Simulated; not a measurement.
# The energy per atom of AlCu (P-1)

A reference phase for chemical potentials: AlCu (P-1).

Program: an electronic-structure code. Level of theory: plane-wave PAW DFT, r2SCAN; relaxation of a reference phase for chemical potentials; PAW set soft_1. Results are calculated unless marked as measured.

### Step 1. The starting structure

The cell holds 10 atoms: 5 Al and 5 Cu. Cell: a = 4.056 Å, b = 6.315 Å, c = 6.325 Å, α = 65.5°, β = 71.4°, γ = 71.4°.

### Step 2. Reference phase

Lattice and positions are set free, within the symmetry that the program keeps.

The input, r2scan/input.yaml:

```yaml
crystal:
  lattice:
    - [4.0557218, 0.0, 0.0]
    - [2.0103046, 5.9866617, 0.0]
    - [2.0213045, 2.0893196, 5.616871]
  atoms:
    - { symbol: Al, position: [0.5, 0.5, 0.5] }
    - { symbol: Al, position: [0.84514971, 0.46048356, 0.84957741] }
    - { symbol: Al, position: [0.15485029, 0.53951644, 0.15042259] }
    - { symbol: Al, position: [0.62316791, 0.99377092, 0.76059171] }
    - { symbol: Al, position: [0.37683209, 0.00622908, 0.23940829] }
    - { symbol: Cu, position: [0.0, 0.0, 0.0] }
    - { symbol: Cu, position: [0.73969721, 0.24150696, 0.27583163] }
    - { symbol: Cu, position: [0.26030279, 0.75849304, 0.72416837] }
    - { symbol: Cu, position: [0.89095358, 0.77254544, 0.44562536] }
    - { symbol: Cu, position: [0.10904642, 0.22745456, 0.55437464] }
basis:
  ecutwfc: 500
  xc_grid: 2
hamiltonian:
  xc: r2scan
  pseudopotentials: { kind: paw, paw: { folder: soft_1 } }
kpoints:
  mp_grid: { grid: [10, 7, 7] }
scf:
  occupations: { method: fermi_dirac, width: 0.05 }
  max_iter: 150
output:
  forces: true
  stress: true
relax:
  f_tol: 0.01
  max_steps: 60
  cell: {}
checkpoint:
  write: "../r2scan.run"
  compress: false
  write_wavefunctions: false
  write_every: 100000
```

Command:

```bash
$ dft run input.yaml --threads 4 --pin off --max-ram 6594MiB --backend cpu --events-out ev --progress --plain --runs-dir out
```

Numbers of over 12 decimals in the logs are rounded to 6 here.

Output:

```text
[... repeated set-up lines and file paths are left out, and long positions are rounded to six places ...]
Engine: dft, aarch64-unknown-linux-gnu
Pseudopotentials: kind: paw
Pseudopotential: Al, paw, valence charge 3, recommended cutoff 500 eV (meta_gga), soft_1/Al.paw
Pseudopotential: Cu, paw, valence charge 19, recommended cutoff 500 eV (meta_gga), soft_1/Cu.paw
Functional definition: r2SCAN
  parameter k0 = 0.174
  parameter k1 = 0.065
  parameter a1 = 4.9479
  exchange = r2scan_x(k0 = k0, k1 = k1, a1 = a1)
  correlation = r2scan_c
Crystal: 10 atoms, lattice volume = 136.379 Å³
Basis set: ecut = 500 eV, 3489 PW (Γ), exchange–correlation on 60×96×96 points (8 copies of the dense FFT grid, shifted against one another)
Bands: 66, of which v1, the nominal top of the filled ones, is band 55 counted from 1 (54 counted from 0)
Symmetry: 2 space group operations
Space group: P-1 (ITA 2), of the structure as read, at distance tolerance 5.1e-5 Å
k-points: 246 of 490
Non-local potential: Al, projectors of the file, l = 0: 2, l = 1: 2, l = 2: 1
Non-local potential: Cu, projectors of the file, l = 0: 3, l = 1: 2, l = 2: 3, l = 3: 1
PAW form: soft (Blöchl's): semilocal exchange-correlation on the pseudo side does not see the compensation charge
PAW frozen core: Al, regenerated for the run's functional (the file was generated under x = pbe(κ = 0.804, μ = 0.219515), c = pbe(β = 0.066725))
PAW frozen core: Cu, regenerated for the run's functional (the file was generated under x = pbe(κ = 0.804, μ = 0.219515), c = pbe(β = 0.066725))
PAW one-centre angular grid: Al, 302 points (default); XC on 160 Gauss nodes
PAW one-centre angular grid: Cu, 590 points (default); XC on 160 Gauss nodes
Initial density: superposition of atomic densities (chi_scale 0.1, normalization cell, long waves kept (reshape's long-wave potential 0.01 eV rms))
Initial wavefunctions: pseudopotential atomic-orbital guess
Functional: x = r2scan, c = r2scan; τ floored in thin density (d = 2e-4 eV/Å³)
SCF iter   1: F=—  HF=-35868.373563 eV  |F-HF|=—  |Δ(HF+E_count)|=         —  Δρ=2.59e-1  dr2=6.36e1  dr2_τ=1.03e-1  ethr=3.10e-3  ⟨swp⟩=6.6  Hψ=63826  notcnv=0  defer=135
preconditioner: auto → Kerker (q_TF=auto, 2.632 Å⁻¹)  [metal: Δε(μ)=0.020 eV  Ē_g=6.915 eV  σ=0.050 eV  W_gap=0.10  n_scr=46 (ndim 8)  ℏωp=26.6 eV  f_vac=0.000  D(μ)=2.33/eV (n_scr^D=10)]
SCF iter   2: F=—  HF=-35867.438521 eV  |F-HF|=—  |Δ(HF+E_count)|=   9.35e-1  Δρ=1.61e-1  dr2=1.63e1  dr2_τ=5.88e-1  ethr=3.10e-3  ⟨swp⟩=4.0  Hψ=45795  notcnv=0  defer=783
SCF iter   3: F=—  HF=-35860.678174 eV  |F-HF|=—  |Δ(HF+E_count)|=    6.76e0  Δρ=3.57e-2  dr2=1.68e0  dr2_τ=4.00e-2  ethr=3.10e-3  ⟨swp⟩=4.7  Hψ=42457  notcnv=0  defer=825
SCF iter   4: F=—  HF=-35860.520887 eV  |F-HF|=—  |Δ(HF+E_count)|=   1.57e-1  Δρ=1.48e-2  dr2=2.38e-1  dr2_τ=6.22e-3  ethr=1.52e-3  ⟨swp⟩=2.7  Hψ=26597  notcnv=0  defer=833
SCF iter   5: F=—  HF=-35860.801820 eV  |F-HF|=—  |Δ(HF+E_count)|=   2.81e-1  Δρ=2.31e-2  dr2=5.15e-1  dr2_τ=3.24e-3  ethr=2.16e-4  ⟨swp⟩=2.9  Hψ=27606  notcnv=0  defer=833
SCF iter   6: F=—  HF=-35860.742198 eV  |F-HF|=—  |Δ(HF+E_count)|=   5.96e-2  Δρ=1.19e-2  dr2=1.52e-1  dr2_τ=1.47e-3  ethr=2.16e-4  ⟨swp⟩=2.0  Hψ=25395  notcnv=0  defer=840
SCF iter   7: F=—  HF=-35860.720781 eV  |F-HF|=—  |Δ(HF+E_count)|=   2.14e-2  Δρ=6.25e-3  dr2=5.47e-2  dr2_τ=3.52e-4  ethr=1.39e-4  ⟨swp⟩=2.1  Hψ=21879  notcnv=0  defer=840
SCF iter   8: F=—  HF=-35860.713106 eV  |F-HF|=—  |Δ(HF+E_count)|=   7.67e-3  Δρ=3.00e-3  dr2=7.32e-3  dr2_τ=1.76e-5  ethr=4.97e-5  ⟨swp⟩=2.0  Hψ=26066  notcnv=0  defer=840
SCF iter   9: F=—  HF=-35860.712648 eV  |F-HF|=—  |Δ(HF+E_count)|=   4.58e-4  Δρ=1.40e-3  dr2=1.69e-3  dr2_τ=1.82e-5  ethr=6.66e-6  ⟨swp⟩=2.2  Hψ=22876  notcnv=0  defer=836
SCF iter  10: F=—  HF=-35860.712347 eV  |F-HF|=—  |Δ(HF+E_count)|=   3.01e-4  Δρ=2.90e-4  dr2=9.24e-5  dr2_τ=8.91e-7  ethr=1.54e-6  ⟨swp⟩=2.0  Hψ=22397  notcnv=0  defer=836
SCF iter  11: F=—  HF=-35860.712356 eV  |F-HF|=—  |Δ(HF+E_count)|=   8.33e-6  Δρ=7.38e-5  dr2=1.12e-5  dr2_τ=6.51e-8  ethr=8.40e-8  ⟨swp⟩=2.2  Hψ=23628  notcnv=0  defer=836
SCF iter  12: F=—  HF=-35860.712359 eV  |F-HF|=—  |Δ(HF+E_count)|=   3.41e-6  Δρ=6.59e-5  dr2=6.60e-6  dr2_τ=9.09e-8  ethr=1.02e-8  ⟨swp⟩=2.0  Hψ=23741  notcnv=0  defer=836
SCF iter  13: F=—  HF=-35860.712360 eV  |F-HF|=—  |Δ(HF+E_count)|=   5.57e-7  Δρ=3.35e-5  dr2=1.25e-6  dr2_τ=1.69e-7  ethr=6.00e-9  ⟨swp⟩=2.0  Hψ=28457  notcnv=0  defer=836
SCF iter  14: F=—  HF=-35860.712359 eV  |F-HF|=—  |Δ(HF+E_count)|=   5.62e-7  Δρ=1.16e-5  dr2=1.91e-7  dr2_τ=5.56e-9  ethr=1.13e-9  ⟨swp⟩=2.0  Hψ=23364  notcnv=0  defer=836
SCF iter  15: F=—  HF=-35860.712359 eV  |F-HF|=—  |Δ(HF+E_count)|=   3.83e-8  Δρ=6.95e-6  dr2=5.73e-8  dr2_τ=2.30e-9  ethr=9.09e-11  ⟨swp⟩=4.0  Hψ=53435  notcnv=0
SCF iter  16: F=-35860.712359 eV  HF=-35860.712359 eV  |F-HF|=4.22e-8  |Δ(HF+E_count)|=   1.85e-8  Δρ=6.08e-6  dr2=3.55e-8  dr2_τ=6.12e-10  ethr=5.21e-11  ⟨swp⟩=4.0  Hψ=46573  notcnv=0
SCF 1 converged in 16 iterations: F = -35860.712359 eV  dr2 = 3.55e-8
  greatest PAW one-centre occupation: 1.001 electrons in one spin orbital (limit 2), on the Cu atom at site 9 (counted from 0), in its partial waves of l = 0
relax step   1: F+E_penalty+E_count = -35860.71235885 eV  Δ(F+E_penalty+E_count) = +0.000e0 eV  max|allowed force component| = 4.354e-2 eV/Å  Δτ_max = 0.0000 Å  P = +0.523 GPa  Ω = 136.379 Å³  (16 SCF iters, dr2 threshold 1.00e-7 eV, accepted)
[... the SCF cycles and remarks between the steps are left out from here to the last step ...]
relax step   2: F+E_penalty+E_count = -35860.71468398 eV  Δ(F+E_penalty+E_count) = -2.325e-3 eV  max|allowed force component| = 2.818e-2 eV/Å  Δτ_max = 0.0047 Å  P = +0.183 GPa  Ω = 136.752 Å³  energy of the carried Pulay correction = -7.522e-5 eV  (8 SCF iters, dr2 threshold 1.00e-6 eV, accepted)
relax step   3: F+E_penalty+E_count = -35860.71536873 eV  Δ(F+E_penalty+E_count) = -6.848e-4 eV  max|allowed force component| = 6.053e-3 eV/Å  Δτ_max = 0.0060 Å  P = -0.011 GPa  Ω = 136.984 Å³  energy of the carried Pulay correction = -1.218e-4 eV  (8 SCF iters, dr2 threshold 3.01e-7 eV, accepted)
Initial wavefunctions: pseudopotential atomic-orbital guess (no wavefunctions were taken with the density)
iter 1 solved again at ethr=1.47e-7 eV; its pass at ethr=3.10e-3 eV (dr2=1.61e-4 eV) is discarded
SCF iter   1: F=—  HF=-35860.715373 eV  |F-HF|=—  |Δ(HF+E_count)|=         —  Δρ=1.04e-4  dr2=4.99e-7  dr2_τ=7.16e-8  ethr=1.47e-7  ⟨swp⟩=3.1  Hψ=108305  notcnv=0
SCF iter   2: F=—  HF=-35860.715462 eV  |F-HF|=—  |Δ(HF+E_count)|=   8.98e-5  Δρ=5.61e-5  dr2=4.56e-7  dr2_τ=4.39e-7  ethr=4.54e-10  ⟨swp⟩=2.0  Hψ=27526  notcnv=0
SCF iter   3: F=—  HF=-35860.715489 eV  |F-HF|=—  |Δ(HF+E_count)|=   2.68e-5  Δρ=2.85e-5  dr2=3.25e-7  dr2_τ=7.86e-8  ethr=4.14e-10  ⟨swp⟩=2.0  Hψ=29784  notcnv=0
SCF iter   4: F=—  HF=-35860.715494 eV  |F-HF|=—  |Δ(HF+E_count)|=   5.19e-6  Δρ=5.71e-6  dr2=1.43e-8  dr2_τ=2.34e-9  ethr=2.95e-10  ⟨swp⟩=2.0  Hψ=24570  notcnv=0
SCF iter   5: F=—  HF=-35860.715494 eV  |F-HF|=—  |Δ(HF+E_count)|=   1.61e-7  Δρ=1.44e-6  dr2=3.59e-9  dr2_τ=1.75e-10  ethr=1.30e-11  ⟨swp⟩=2.0  Hψ=23957  notcnv=0
SCF iter   6: F=—  HF=-35860.715494 eV  |F-HF|=—  |Δ(HF+E_count)|=   6.90e-8  Δρ=2.79e-6  dr2=2.13e-9  dr2_τ=1.02e-9  ethr=3.27e-12  ⟨swp⟩=2.0  Hψ=24843  notcnv=0
SCF iter   7: F=—  HF=-35860.715494 eV  |F-HF|=—  |Δ(HF+E_count)|=   7.45e-8  Δρ=8.71e-7  dr2=6.29e-10  dr2_τ=3.21e-11  ethr=1.94e-12  ⟨swp⟩=2.0  Hψ=24868  notcnv=0
SCF iter   8: F=—  HF=-35860.715494 eV  |F-HF|=—  |Δ(HF+E_count)|=  8.00e-10  Δρ=7.62e-7  dr2=4.37e-10  dr2_τ=5.54e-12  ethr=1.00e-12  ⟨swp⟩=2.0  Hψ=23704  notcnv=0
SCF iter   9: F=-35860.715494 eV  HF=-35860.715494 eV  |F-HF|=2.47e-10  |Δ(HF+E_count)|=  2.47e-10  Δρ=1.84e-7  dr2=1.87e-11  dr2_τ=3.47e-12  ethr=1.00e-12  ⟨swp⟩=3.0  Hψ=58488  notcnv=0
SCF 4 converged in 9 iterations: F = -35860.715494 eV  dr2 = 1.87e-11
relax step   4: F+E_penalty+E_count = -35860.71549445 eV  Δ(F+E_penalty+E_count) = -1.257e-4 eV  max|allowed force component| = 6.068e-3 eV/Å  Δτ_max = 0.0000 Å  P = -0.010 GPa  Ω = 136.984 Å³  stress off target by 2.13e-2 GPa  SCF on the basis re-selected at this cell (its energy is not comparable with the rows above)  (9 SCF iters)
basis re-selected at this cell: Δ(F+E_penalty+E_count) = -1.257e-4 eV, ΔP = +0.001 GPa vs the last step (what re-selecting the basis moved, of the pressure what is left beyond the Pulay correction that the steps carried, after the strain that the cell walked [...]
SCF converged after 9 iterations
Free energy (F): -35860.715494 eV
Harris-Foulkes:  -35860.715494 eV  (|F-HF|=2.47e-10)
Internal energy: -35860.699120 eV  (E = F + TS)
E sigma→0 (E₀):  -35860.707307 eV
Entropy (-TS):   -0.016375 eV (-1.637 meV/atom)
Fermi energy:    12.103989 eV
--- Per-component energies (eV) ---
  E_band       = -2363.809231
  E_kinetic    = 1424.474783
  E_local      = -30516.765416  (includes V_loc(G=0)·N_el)
  E_nonlocal   = 4504.957336
  E_hartree    = 13359.610567
  E_xc         = -494.560243
  E_vxc        = -625.318197  (∫ρ·V_xc dr)
  E_paw        = -11511.768690  (= ΣΔE_a)
  E_vpaw       = -3908.220584  (= ΣTr[D̂ρ^β])
  E_aug_tail   = 0.002041  (compensation charges beyond the density's cutoff)
  E_vtau       = 37.840095  (kinetic-family band-sum trace: ∫τ·v_τ [+ j·A + Jᵃ·Aᵃ] dr)
  E_ewald      = -12624.843424
  E_core_change = -1.806074  (= ΣΔE_core)
  E_smearing   = -0.016375  (= −TS)
  E_closure    = 0.000000  (closes the sum)
  Σ components = -35860.715494   (vs F -35860.715494, Δ=0.00e0)
--- Forces (eV/Å), atoms counted from 1 ---
  atom   1  Al     0.00000000     0.00000000     0.00000000
  atom   2  Al     0.00013404     0.00299732    -0.00043045
  atom   3  Al    -0.00013404    -0.00299732     0.00043045
  atom   4  Al     0.00044477     0.00026754    -0.00328883
  atom   5  Al    -0.00044477    -0.00026754     0.00328883
  atom   6  Cu     0.00000000     0.00000000     0.00000000
  atom   7  Cu     0.00606759    -0.00241891    -0.00430792
  atom   8  Cu    -0.00606759     0.00241891     0.00430792
  atom   9  Cu     0.00050922    -0.00195401    -0.00241894
  atom  10  Cu    -0.00050922     0.00195401     0.00241894
  max |Σ_I F_I| component: 0.00e0 eV/Å
--- Stress (GPa, compression-positive) ---
       -0.021017       0.000485      -0.000832
        0.000485      -0.000461       0.013558
       -0.000832       0.013559      -0.008148
  P = ⅓ Tr σ = -0.0099 GPa (-0.099 kbar)
--- Relaxed structure (3 steps of the walk, 3 accepted, 1 SCFs on fresh bases) ---
  F+E_penalty+E_count = -35860.71549445 eV   max|allowed force component| = 6.068e-3 eV/Å   (the final SCF, on the basis selected at the relaxed cell)
  cell:  # Å, volume = 136.9836 Å³
    - [4.067191, 0.00395592, -0.00123638]
    - [2.021829, 5.995264, -0.018011]
    - [2.027346, 2.077285, 5.612995]
  atoms:
    - { symbol: Al, position: [0.5, 0.500000, 0.5] }
    - { symbol: Al, position: [0.844215, 0.461590, 0.850073] }
    - { symbol: Al, position: [0.155785, 0.538410, 0.149927] }
    - { symbol: Al, position: [0.622416, 0.995618, 0.759594] }
    - { symbol: Al, position: [0.377584, 0.004382, 0.240406] }
    - { symbol: Cu, position: [0.0, 0.0, 0.0] }
    - { symbol: Cu, position: [0.741915, 0.240388, 0.275518] }
    - { symbol: Cu, position: [0.258085, 0.759612, 0.724482] }
    - { symbol: Cu, position: [0.891078, 0.772282, 0.445665] }
    - { symbol: Cu, position: [0.108922, 0.227718, 0.554335] }
```

Wall time 6.1 min (4 threads of Arm Neoverse V1, shared host); peak memory 2 GiB.

Relaxation path:

```
step  energy less that of the first step (eV)  largest force component (eV/Å)  pressure (GPa)  volume (Å³)
   1                                   0.0000                          0.0435            0.52       136.38
   2                                  -0.0023                          0.0282            0.18       136.75
   3                                  -0.0030                          0.0061           -0.01       136.98
  4*                                  -0.0031                          0.0061           -0.01       136.98
```

Relaxation steps marked * repeat the geometry before them on a plane-wave basis chosen anew for their cell, so energy and pressure can jump there.

Forces are held to the 2 operations that the run works with; a distortion that breaks them can't arise in this run.

```
     cell as run  before  after  change
           a (Å)   4.056  4.067  +0.3 %
           b (Å)   6.315  6.327  +0.2 %
           c (Å)   6.325  6.319  -0.1 %
           α (°)   65.49  65.70  +0.3 %
           β (°)   71.36  71.28  -0.1 %
           γ (°)   71.44  71.31  -0.2 %
volume (Å³/atom)   13.64  13.70  +0.4 %
```

The atoms that moved most (Å, as changes of fractional coordinates times the final cell):

```
atom      dx      dy      dz  length
 Al5   0.001  -0.009   0.006   0.011
 Al4  -0.001   0.009  -0.006   0.011
 Cu7   0.006  -0.007  -0.002   0.010
 Cu8  -0.006   0.007   0.002   0.010
 Al2  -0.001   0.008   0.003   0.008
 Al3   0.001  -0.008  -0.003   0.008
```

Final coordinates:

```xyz
10
Lattice="4.0672 0.0040 -0.0012 2.0218 5.9953 -0.0180 2.0273 2.0773 5.6130" Properties=species:S:1:pos:R:3 pbc="T T T"
Al    4.0582    4.0383    2.7969
Al    6.0902    4.5365    4.7621
Al    2.0261    3.5400    0.8316
Al    6.0844    7.5493    4.2449
Al    2.0320    0.5272    1.3489
Cu    0.0000    0.0000    0.0000
Cu    4.0621    2.0165    1.5412
Cu    4.0543    6.0601    4.0525
Cu    6.0891    5.5593    2.4865
Cu    2.0272    2.5172    3.1072
```

Numbers from this step:

```yaml
energy_per_atom_on_the_program_s_zero: -3586.0707 eV
```

The relaxation ends with a largest force component of 0.0061 eV/Å and a pressure of -0.01 GPa.

### Step 3. Summary of results

```yaml
formation_energy_from_al_fcc_and_cu_fcc: -0.235 eV/atom
volume_per_atom_start_and_end: 13.64 and 13.70 Å³
cell_vectors_at_the_end_lengths: 4.067, 6.327, 6.319 Å
```

In words: The cell grew by 0.4 % in volume. From the first step to the last the energy fell by 0.003 eV, across changes of basis, and the largest move was 0.011 Å (Al5 and 1 other atom alike). The energy per atom is on the program's own zero and has a meaning only in differences between runs alike.

[Logs are printed without paths, hosts, clocks, repeated set-up lines and the standing remarks that a program may print on its own settings, such as how far it seeks lower states.]

[Elemental Th, Pa, Ac and Ra were run at their measured lattice, without relaxation.]

[Hosts, paths, dates, database ids (printed as entryN), source tags and the programs' standing remarks are cut or masked in the printed files.]
